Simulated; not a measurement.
# Mg_i (4-fold void) (+2) in a 56-atom cell of MgSc2S4 (Fd-3m)

One charge state (+2) of a self-interstitial in MgSc2S4 (Fd-3m), run in a cell of 56 host atoms with 1 Mg put in.

Main program and level: unnamed code; plane-wave PAW DFT, PBEsol and LDA; relaxation and single points of a defect supercell at fixed charge in a uniform background.

This is a report of a sequence of runs, with most program output left out.

## 1. Starting point

The cell holds 57 atoms: 9 Mg, 16 Sc and 32 S. Cell: a = 10.581 Å, b = 10.581 Å, c = 10.581 Å, α = 90.0°, β = 90.0°, γ = 90.0°. It derives from MgSc2S4 (space group Fd-3m). Nearest the centre at fractional (0.162, 0.125, 0.088): Mg57 at 0.00 Å, Mg5 at 2.36 Å, Mg1 at 2.36 Å, S25 at 2.36 Å, S49 at 2.36 Å, S53 at 2.79 Å, S46 at 2.79 Å, S37 at 3.16 Å. The cell carries charge +2.

The host's dielectric constants go in as inputs: 6.61 for the electrons alone, 15.67 with the ions, from a response run on this crystal (DFPT, PBEsol) at that run's own cell.

The cell's shortest repeat is 10.6 Å.

## 2. Relaxation, PBEsol

Each atom starts 0.05 Å or so off its site in a random direction: a symmetric start keeps its symmetry, and would miss off-centre moves and Jahn–Teller distortions. Forces are taken at one point at (¼, ¼, ¼). The cell holds 2 electrons fewer than the neutral one, with a uniform background that keeps it neutral on the whole.

The input, qp2.relax/input.yaml:

```yaml
crystal:
  lattice:
    - [10.58071308, 0.0, 0.0]
    - [0.0, 10.58071308, 0.0]
    - [0.0, 0.0, 10.58071308]
  atoms:
    - { symbol: Mg, position: [0.0, 0.0, 0.0] }
    - { symbol: Mg, position: [0.0, 0.5, 0.5] }
    - { symbol: Mg, position: [0.5, 0.0, 0.5] }
    - { symbol: Mg, position: [0.5, 0.5, 0.0] }
    - { symbol: Mg, position: [0.25, 0.25, 0.25] }
    - { symbol: Mg, position: [0.25, 0.75, 0.75] }
    - { symbol: Mg, position: [0.75, 0.25, 0.75] }
    - { symbol: Mg, position: [0.75, 0.75, 0.25] }
    - { symbol: Sc, position: [0.125, 0.125, 0.625] }
    - { symbol: Sc, position: [0.125, 0.625, 0.125] }
    - { symbol: Sc, position: [0.625, 0.125, 0.125] }
    - { symbol: Sc, position: [0.625, 0.625, 0.625] }
    - { symbol: Sc, position: [0.375, 0.375, 0.625] }
    - { symbol: Sc, position: [0.375, 0.875, 0.125] }
    - { symbol: Sc, position: [0.875, 0.375, 0.125] }
    - { symbol: Sc, position: [0.875, 0.875, 0.625] }
    - { symbol: Sc, position: [0.375, 0.125, 0.875] }
    - { symbol: Sc, position: [0.375, 0.625, 0.375] }
    - { symbol: Sc, position: [0.875, 0.125, 0.375] }
    - { symbol: Sc, position: [0.875, 0.625, 0.875] }
    - { symbol: Sc, position: [0.125, 0.375, 0.875] }
    - { symbol: Sc, position: [0.125, 0.875, 0.375] }
    - { symbol: Sc, position: [0.625, 0.375, 0.375] }
    - { symbol: Sc, position: [0.625, 0.875, 0.875] }
    - { symbol: S, position: [0.38308278, 0.11691722, 0.11691722] }
    - { symbol: S, position: [0.38308278, 0.61691722, 0.61691722] }
    - { symbol: S, position: [0.88308278, 0.11691722, 0.61691722] }
    - { symbol: S, position: [0.88308278, 0.61691722, 0.11691722] }
    - { symbol: S, position: [0.36691722, 0.36691722, 0.86691722] }
    - { symbol: S, position: [0.36691722, 0.86691722, 0.36691722] }
    - { symbol: S, position: [0.86691722, 0.36691722, 0.36691722] }
    - { symbol: S, position: [0.86691722, 0.86691722, 0.86691722] }
    - { symbol: S, position: [0.36691722, 0.13308278, 0.63308278] }
    - { symbol: S, position: [0.36691722, 0.63308278, 0.13308278] }
    - { symbol: S, position: [0.86691722, 0.13308278, 0.13308278] }
    - { symbol: S, position: [0.86691722, 0.63308278, 0.63308278] }
    - { symbol: S, position: [0.11691722, 0.11691722, 0.38308278] }
    - { symbol: S, position: [0.11691722, 0.61691722, 0.88308278] }
    - { symbol: S, position: [0.61691722, 0.11691722, 0.88308278] }
    - { symbol: S, position: [0.61691722, 0.61691722, 0.38308278] }
    - { symbol: S, position: [0.38308278, 0.38308278, 0.38308278] }
    - { symbol: S, position: [0.38308278, 0.88308278, 0.88308278] }
    - { symbol: S, position: [0.88308278, 0.38308278, 0.88308278] }
    - { symbol: S, position: [0.88308278, 0.88308278, 0.38308278] }
    - { symbol: S, position: [0.13308278, 0.36691722, 0.63308278] }
    - { symbol: S, position: [0.13308278, 0.86691722, 0.13308278] }
    - { symbol: S, position: [0.63308278, 0.36691722, 0.13308278] }
    - { symbol: S, position: [0.63308278, 0.86691722, 0.63308278] }
    - { symbol: S, position: [0.13308278, 0.13308278, 0.86691722] }
    - { symbol: S, position: [0.13308278, 0.63308278, 0.36691722] }
    - { symbol: S, position: [0.63308278, 0.13308278, 0.36691722] }
    - { symbol: S, position: [0.63308278, 0.63308278, 0.86691722] }
    - { symbol: S, position: [0.11691722, 0.38308278, 0.11691722] }
    - { symbol: S, position: [0.11691722, 0.88308278, 0.61691722] }
    - { symbol: S, position: [0.61691722, 0.38308278, 0.61691722] }
    - { symbol: S, position: [0.61691722, 0.88308278, 0.11691722] }
    - { symbol: Mg, position: [0.161988, 0.125, 0.088012] }
  host:
    repeats: [1, 1, 1]
    atoms:
      - { symbol: Mg, position: [0.0, 0.0, 0.0] }
      - { symbol: Mg, position: [0.0, 0.5, 0.5] }
      # ... 54 more atoms of the perfect host
total_charge: 2
basis:
  ecutwfc: 420
  xc_grid: 2
hamiltonian:
  xc: pbesol
kpoints:
  mp_grid: { grid: [1, 1, 1], shift: [0.25, 0.25, 0.25] }
scf:
  occupations: { method: fixed }
  max_iter: 80
output:
  forces: true
  charged_corrections:
    epsilon: 6.61
    static_epsilon: 15.67
    defect_position: [0.161988, 0.125, 0.088012]
relax:
  f_tol: 0.02
  max_steps: 80
  random_displacement: { amplitude: 0.05, seed: 4863 }
checkpoint:
  write: "../qp2.relax.run"
  compress: false
  write_wavefunctions: true
  write_every: 100000
```

Command:

```console
$ dft run input.yaml --threads 4 --pin off --max-ram 14131MiB --backend cpu --events-out ev --progress --plain --runs-dir out
```

Elapsed: 66 s, on 4 threads of Intel Xeon Platinum 8375C at 2.90GHz (Ice Lake), shared host; peak memory 2.1 GiB; 3.8 min of CPU time.

Relaxation path:

| step | energy less that of the first step (eV) | largest force component (eV/Å) |
| --- | --- | --- |
| 1 | 0.0000 | 2.7317 |
| 2 | -2.0091 | 1.1393 |
| 3 | -2.5582 | 0.3708 |
| 4 | -2.6827 | 0.1485 |
| 5 | -2.7007 | 0.0137 |
| 6 | -2.7007 | 0.0139 |

The atoms that moved most (Å, from the sites as typed, ahead of the random displacement, the mean shift of all atoms taken out):

| atom | dx | dy | dz | length |
| --- | --- | --- | --- | --- |
| Mg57 | -0.379 | 0.001 | 0.378 | 0.535 |
| Mg5 | 0.258 | 0.257 | 0.254 | 0.444 |
| Mg1 | -0.255 | -0.258 | -0.257 | 0.444 |
| S32 | -0.150 | -0.156 | -0.167 | 0.274 |
| S41 | 0.166 | 0.157 | 0.151 | 0.274 |
| S37 | 0.061 | 0.054 | -0.114 | 0.140 |
| S35 | 0.114 | -0.052 | -0.062 | 0.140 |
| S46 | -0.046 | 0.107 | -0.063 | 0.132 |

The largest force component ends at 0.0139 eV/Å, within the tolerance of 0.02 eV/Å. The energy fell by 2.70 eV, counted from the randomly displaced start.

Neighbours of Mg57 at the end:

| atom | distance (Å) |
| --- | --- |
| S49 | 2.620 |
| S25 | 2.620 |
| S53 | 2.624 |
| S46 | 2.625 |
| S35 | 2.630 |
| S37 | 2.630 |
| Mg5 | 2.735 |
| Mg1 | 2.735 |

## 3. Levels and charges at this geometry

Defect states can disperse in a cell of this size, so the energy is taken again at a 2×2×2 shifted mesh, on the relaxed structure. This run also reports how far each state near the gap is spread.

The sampling is now a 2×2×2 shifted mesh.

The input, qp2.point/input.yaml:

```yaml
crystal:
  checkpoint: "../qp2.relax.run"
  host: checkpoint
total_charge: 2
basis:
  ecutwfc: 420
  xc_grid: 2
hamiltonian:
  xc: pbesol
kpoints:
  mp_grid: { grid: [2, 2, 2], shift: [0.5, 0.5, 0.5] }
scf:
  occupations: { method: fermi_dirac, width: 0.01 }
  max_iter: 80
output:
  forces: true
  eigenvalues: true
  charged_corrections:
    epsilon: 6.61
    static_epsilon: 15.67
    defect_position: [0.161988, 0.125, 0.088012]
  eigenstates: { localisation: true }
  populations: true
checkpoint:
  read: "../qp2.relax.run"
  write: "../qp2.point.run"
  compress: false
  write_wavefunctions: false
  write_every: 100000
```

Elapsed: 86 s, on 4 threads; peak memory 5.7 GiB; 5.2 min of CPU time.

Under PBEsol at a 2×2×2 shifted mesh the largest force component on this structure is 0.01 eV/Å.

States next to the filling edge at the first k-point, on the run's own zero (eigenstates.tsv). The participation number counts the atoms that a state is spread over, of 57; bands count from 0.

| spin | band | energy (eV) | occupation | participation | largest share on | share |
| --- | --- | --- | --- | --- | --- | --- |
| both | 222 | 5.569 | 2.00 | 16.1 | S40 | 0.10 |
| both | 223 | 5.591 | 2.00 | 30.3 | S32 | 0.07 |
| both | 224 | 5.591 | 2.00 | 30.2 | S32 | 0.07 |
| both | 225 | 5.715 | 2.00 | 31.9 | S29 | 0.05 |
| both | 226 | 5.962 | 2.00 | 37.2 | S41 | 0.04 |
| both | 227 | 5.962 | 2.00 | 37.2 | S41 | 0.04 |
| both | 228 | 7.838 | 0.00 | 28.8 | Sc10 | 0.07 |
| both | 229 | 8.052 | 0.00 | 28.5 | Sc10 | 0.07 |
| both | 230 | 8.053 | 0.00 | 28.5 | Sc9 | 0.06 |
| both | 231 | 8.207 | 0.00 | 30.3 | Sc22 | 0.06 |
| both | 232 | 8.208 | 0.00 | 30.3 | Sc14 | 0.07 |

Under PBEsol at the first k-point of a 2×2×2 shifted mesh, the highest filled state is spread over 37 of 57 atoms, and the lowest empty one, 1.88 eV above it, is spread over 29 of 57 atoms.

Löwdin populations of the atoms near the centre, and their excess over far atoms of the same element, which can also hold differences between inequivalent host sites (the log counts sites from 0):

| atom | distance from the centre (Å) | electrons | excess |
| --- | --- | --- | --- |
| Mg57 | 0.54 | 8.554 | 0.004 |
| S25 | 2.26 | 6.778 | 0.099 |
| S49 | 2.27 | 6.778 | 0.099 |
| S53 | 2.68 | 6.777 | 0.099 |
| S46 | 2.69 | 6.777 | 0.099 |
| Mg5 | 2.79 | 8.554 | 0.005 |
| Mg1 | 2.80 | 8.554 | 0.005 |
| S37 | 3.04 | 6.777 | 0.099 |

## 4. Single point on the relaxed structure, LDA

LDA on the same structure is run to see how far the result rests on the functional, though not on the errors that semilocal functionals share; the sampling changes too, to one point at (¼, ¼, ¼), so differences hold both changes. This run also reports how far each state near the gap is spread.

The sampling is now one point at (¼, ¼, ¼).

qp2.lda/input.yaml, as its differences from qp2.point/input.yaml of step 3:

```diff
@@ -8,5 +8,5 @@
 hamiltonian:
-  xc: pbesol
+  xc: lda
 kpoints:
-  mp_grid: { grid: [2, 2, 2], shift: [0.5, 0.5, 0.5] }
+  mp_grid: { grid: [1, 1, 1], shift: [0.25, 0.25, 0.25] }
 scf:
@@ -24,4 +24,3 @@
 checkpoint:
-  read: "../qp2.relax.run"
-  write: "../qp2.point.run"
+  write: "../qp2.lda.run"
   compress: false
```

It took 23 s on 4 threads; peak memory 1.9 GiB.

Under LDA at one point at (¼, ¼, ¼) the largest force component on this structure is 0.06 eV/Å.

Under LDA at one point at (¼, ¼, ¼), the highest filled state is spread over 37 of 57 atoms, and the lowest empty one, 1.79 eV above it, is spread over 29 of 57 atoms.

## 5. One more run at this charge

A result that moves with a numerical setting isn't converged in it, so settings are changed against the first run's last step.

The input, qp2.try0/input.yaml:

```yaml
crystal:
  lattice:
    - [10.58071308, 0.0, 0.0]
    - [0.0, 10.58071308, 0.0]
    - [0.0, 0.0, 10.58071308]
  atoms:
    - { symbol: Mg, position: [-0.02462394, -0.0248855, -0.02388808] }
    - { symbol: Mg, position: [0.00370669, 0.49986037, 0.50014158] }
[... 2 atom lines left out ...]
    - { symbol: Mg, position: [0.27382385, 0.27376377, 0.27441789] }
[... 8 atom lines left out ...]
    - { symbol: Sc, position: [0.37627551, 0.8736051, 0.12478339] }
[... 2 atom lines left out ...]
    - { symbol: Sc, position: [0.37590836, 0.12448684, 0.87374176] }
[... 3 atom lines left out ...]
    - { symbol: Sc, position: [0.12495517, 0.37535587, 0.87352011] }
[... 3 atom lines left out ...]
    - { symbol: S, position: [0.37321844, 0.12185601, 0.12203451] }
[... 9 atom lines left out ...]
    - { symbol: S, position: [0.87715308, 0.12760744, 0.1276328] }
[... 1 atom line left out ...]
    - { symbol: S, position: [0.12211178, 0.12146408, 0.37264121] }
[... 8 atom lines left out ...]
    - { symbol: S, position: [0.12812692, 0.87651154, 0.12753093] }
[... 2 atom lines left out ...]
    - { symbol: S, position: [0.1276461, 0.12708328, 0.87652663] }
[... 3 atom lines left out ...]
    - { symbol: S, position: [0.12232708, 0.37253002, 0.12171912] }
[... 3 atom lines left out ...]
    - { symbol: Mg, position: [0.12563242, 0.12457186, 0.12411055] }
  host:
    repeats: [1, 1, 1]
    atoms:
      - { symbol: Mg, position: [0.0, 0.0, 0.0] }
      - { symbol: Mg, position: [0.0, 0.5, 0.5] }
      # ... 54 more atoms of the perfect host
total_charge: 2
basis:
  ecutwfc: "700 eV"
  xc_grid: 2
hamiltonian:
  xc: pbesol
kpoints:
  mp_grid: { grid: [1, 1, 1], shift: [0.25, 0.25, 0.25] }
scf:
  occupations: { method: fixed }
  max_iter: 80
output:
  forces: true
  eigenvalues: true
  charged_corrections:
    epsilon: 6.61
    static_epsilon: 15.67
    defect_position: [0.161988, 0.125, 0.088012]
```

The job ended after 38 s (4 threads; peak memory 3.7 GiB; 2.3 min of CPU time).

The change under test: basis.ecutwfc = "700 eV" (was 420). Keys that steer the run, such as step limits, occupations and the start, can differ too, as the input shows.

The energy moves by -0.022 eV against the sound run on this structure.

## 6. What came out

| Item | Value |
| --- | --- |
| charge | +2 |
| total moment | none, the run has no spin polarisation |
| energy gained in the first finished relaxation of this state as set up | 2.70 eV, from the start as set up |
| largest displacement from the places given at the start (PBEsol) | 0.54 Å |
| neighbours of Mg57 (PBEsol) | S 2.62, S 2.62, S 2.62, S 2.63, S 2.63, S 2.63 Å |
| highest filled state at the first k-point (PBEsol, 2×2×2 shifted mesh) | spread over 37 of 57 atoms |
| lowest empty state at the first k-point (PBEsol, 2×2×2 shifted mesh) | 1.88 eV above it, spread over 29 of 57 atoms |
| highest filled state at the first k-point (LDA, one point at (¼, ¼, ¼)) | spread over 37 of 57 atoms |
| lowest empty state at the first k-point (LDA, one point at (¼, ¼, ¼)) | 1.79 eV above it, spread over 29 of 57 atoms |

What this shows: At charge +2 the cell relaxes by 2.70 eV from its start (a figure that depends in part on that start) in its first finished relaxation; after the last one (PBEsol) atoms stand up to 0.54 Å from the places given at the start; at the first k-point (PBEsol, 2×2×2 shifted mesh) the highest filled state is spread over 37 of 57 atoms and the lowest empty one lies 1.88 eV above it. The energy fell by 2.701 eV from the randomly displaced start; against the sites as typed, Mg57 ends farthest off, by 0.54 Å, once the mean shift is taken out. What this leaves open (PBEsol results): PBEsol makes the gap too small and tends to spread out bound carriers.

[Logs are printed without paths, hosts, clocks, repeated set-up lines and the standing remarks that a program may print on its own settings, such as how far it seeks lower states.]

[Hosts, paths, dates, database ids (printed as entryN), source tags and the programs' standing remarks are cut or masked in the printed files.]

[A defect's name tells the site on which it was built; relaxed atoms can leave that site.]

[For some hosts the program warned that the k-mesh of the response run may be too coarse for force constants and the static dielectric constant; such warnings are not shown here.]
